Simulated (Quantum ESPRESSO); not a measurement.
## Energy mapping worked by hand: CrTe4Au

Aim: get Heisenberg couplings of CrTe4Au from the energies of collinear orders, with pencil and paper, and test them on an order left out of the fit.

Calculated with Quantum ESPRESSO 7.5; PBE with U = 3.5 eV on Cr d (ortho-atomic projectors); plane waves with GBRV 1.5 PBE potentials, no spin-orbit coupling.

### Step 1. Set-up

Symmetry: P2/m, No. 10, monoclinic system. Conventional cell: a = 5.608 Å, b = 4.042 Å, c = 7.573 Å, α = 90.00°, β = 91.10°, γ = 90.00°. Nearest to Cr lie 6 Te at 2.75 to 2.77 Å. Nearest to Te lie 2 Au at 2.69 Å and 1 Cr at 2.75 Å. Nearest to Te lie 2 Cr at 2.77 Å and 1 Te at 2.85 Å and 1 Au at 3.32 Å. Nearest to Au lie 6 Te at 2.69 to 3.32 Å. Farther neighbours and most contacts between anions are not listed.

The cell comes from Materials Project 2023-11-01, a database of computed structures, and need not be the stable phase.

### Step 2. The parallel order

All energies count from this run.

pw.in

```
&CONTROL
  calculation = 'scf'
  prefix = 'pwscf'
  outdir = './tmp'
  pseudo_dir = './pseudo'
  disk_io = 'nowf'
/
&SYSTEM
  ibrav = 0
  celldm(1) = 8
  nat = 6
  ntyp = 3
  ecutwfc = 40
  ecutrho = 280
  nbnd = 36
  occupations = 'smearing'
  smearing = 'fd'
  degauss = 0.00367493
  nspin = 2
  starting_magnetization(1) = 0.2143
  starting_magnetization(2) = 0
  starting_magnetization(3) = 0
/
&ELECTRONS
  conv_thr = 1.2d-08
  electron_maxstep = 150
  mixing_beta = 0.3
/
ATOMIC_SPECIES
Cr     51.9961 cr_pbe_v1.5.uspp.F.UPF
Te    127.6000 te_pbe_v1.uspp.F.UPF
Au    196.9666 au_pbe_v1.uspp.F.UPF
CELL_PARAMETERS alat
   1.3246741965302    0.0000000000000    0.0000000000000
   0.0000000000000    0.9546997505579    0.0000000000000
  -0.0342224332688    0.0000000000000    1.7885509807243
ATOMIC_POSITIONS crystal
Cr      0.0000000000    0.5000000000    0.5000000000
Te      0.7851446900    0.5000000000    0.1699953700
Te      0.7026852700    0.0000000000    0.6160597400
Te      0.2148553100    0.5000000000    0.8300046300
Te      0.2973147300    0.0000000000    0.3839402600
Au      0.0000000000    0.0000000000    0.0000000000
K_POINTS automatic
6 6 6 0 0 0
HUBBARD {ortho-atomic}
U Cr-3d 3.5000
```

Command:

```sh
OMP_NUM_THREADS=1 mpirun -n 4 pw.x -nk 4 -in pw.in > pw.out
```

Log:

```text
Program PWSCF v.7.5 starts
     [... lines left out ...]
     number of atoms/cell      =            6
     [... lines left out ...]
     number of electrons       =        49.00
     number of Kohn-Sham states=           36
     kinetic-energy cutoff     =      40.0000  Ry
     charge density cutoff     =     280.0000  Ry
     scf convergence threshold =      1.2E-08
     [... lines left out ...]
      4 Sym. Ops., with inversion, found
     [... lines left out ...]
     number of k points=    80  Fermi-Dirac smearing, width (Ry)=  0.0037
     [... lines left out ...]
     iteration # 19     ecut=    40.00 Ry     beta= 0.30
     [... lines left out ...]
     Magnetic moment per site  (integrated on atomic sphere of radius R)
     atom   1 (R=0.268)  charge= 12.5192  magn=  3.5067
     atom   2 (R=0.262)  charge=  3.0929  magn= -0.0718
     atom   3 (R=0.262)  charge=  3.0969  magn= -0.1420
     atom   4 (R=0.262)  charge=  3.0929  magn= -0.0718
     atom   5 (R=0.262)  charge=  3.0969  magn= -0.1420
     atom   6 (R=0.262)  charge=  8.8617  magn=  0.0025
     [... lines left out ...]
     Tr[ns(  1)] (up, down, total) =   4.16323  0.36262  4.52586
     [... lines left out ...]
     the Fermi energy is     7.3897 ev
!    total energy              =    -396.40175299 Ry
     estimated scf accuracy    <          3.2E-09 Ry
     smearing contrib. (-TS)   =      -0.00061737 Ry
     [... lines left out ...]
     total magnetization       =     3.08 Bohr mag/cell
     absolute magnetization    =     4.65 Bohr mag/cell
     convergence has been achieved in  19 iterations
   JOB DONE.
```

It took 2.8 min on 4 MPI ranks of Intel Xeon 6975P-C (Granite Rapids), shared host; peak memory 1.6 GiB.

Spin moment in the atom's sphere by atom:

```csv
atom,spin moment in the atom's sphere (μB)
Cr1,3.51
Te2,-0.07
Te3,-0.14
Te4,-0.07
Te5,-0.14
Au6,0.00
```

Read from the output:

```yaml
smearing_term_ts: 0.008400 eV
magnetization: 3.076 μB
absolute_magnetization: 4.648 μB
final_state: ferromagnetic
```

### Step 3. The orders used for the fit

The other orders were run with the same settings, on meshes that hold the same points. Free energies are divided by the number of Cr atoms; q is in fractions of the reciprocal vectors of the first run's cell.

```csv
order,atoms,mesh,free energy (eV),eV per Cr,largest moment (μB)
F +,6,6×6×6,-5393.3206,-5393.3206,3.51
"AF q=(1/2,0,0) +-",12,3×6×6,-10786.7440,-5393.3720,3.54
"AF q=(1/2,1/2,0) +-",12,3×6×6,-10786.5830,-5393.2915,3.49
```

### Step 4. Counting neighbours

With E = −Σ J e_i·e_j over ordered pairs of unit vectors, turning a neighbour from parallel to opposed costs 2J a Cr atom. So an order lies 2 Σ n J over the parallel one, n being the opposed neighbours in each shell.

```csv
shell,distance (Å),neighbours,"opposed in AF q=(1/2,0,0) +-","opposed in AF q=(1/2,1/2,0) +-","opposed in AF q=(0,1/2,0) +-"
J1,4.04,2,0,2,2
J2,5.61,2,2,2,0
J3,6.91,4,4,0,4
```

Only J1 and J2 are kept.

### Step 5. Solving

```
2 × 2 × J2 = -51.4 meV    (AF q=(1/2,0,0) +-)
2 × 2 × J1 + 2 × 2 × J2 = +29.1 meV    (AF q=(1/2,1/2,0) +-)
J1 = +20.12 meV
J2 = -12.85 meV
```

### Step 6. The test

The couplings now give the orders that were left out:

```
2 × 2 × (+20.12) = +80.5 meV    (AF q=(0,1/2,0) +-)
```

The runs themselves:

```csv
order,atoms,mesh,free energy (eV),eV per Cr,largest moment (μB),over the parallel order (meV),foretold (meV)
"AF q=(0,1/2,0) +-",12,6×3×6,-10786.6418,-5393.3209,3.51,-0.3,+80.5
```

### Step 7. Summary of results

```json
{"J1 (Cr–Cr at 4.04 Å)": "20.1 meV", "J2 (Cr–Cr at 5.61 Å)": "-12.8 meV", "largest miss on the orders left out": "81 meV"}
```

The model misses the order left out by 81 meV, 157 % of the largest energy difference, so it fails: these couplings alone don't describe the crystal. The largest moment changes by 1.6 % between the orders. Shells that were dropped are folded into the couplings or show in the miss.

[Logs and program files are shortened in this print: banners, set-up blocks, solver, clock and traceback lines can be left out without a mark of their own.]

[Logs are printed without paths, hosts, clocks, repeated set-up lines and the standing remarks that a program may print on its own settings, such as how far it seeks lower states.]

[Hosts, paths, dates, database ids (printed as entryN), source tags and the programs' standing remarks are cut or masked in the printed files.]

[Where a cell is said to come from a database of computed structures, the database is the Materials Project.]
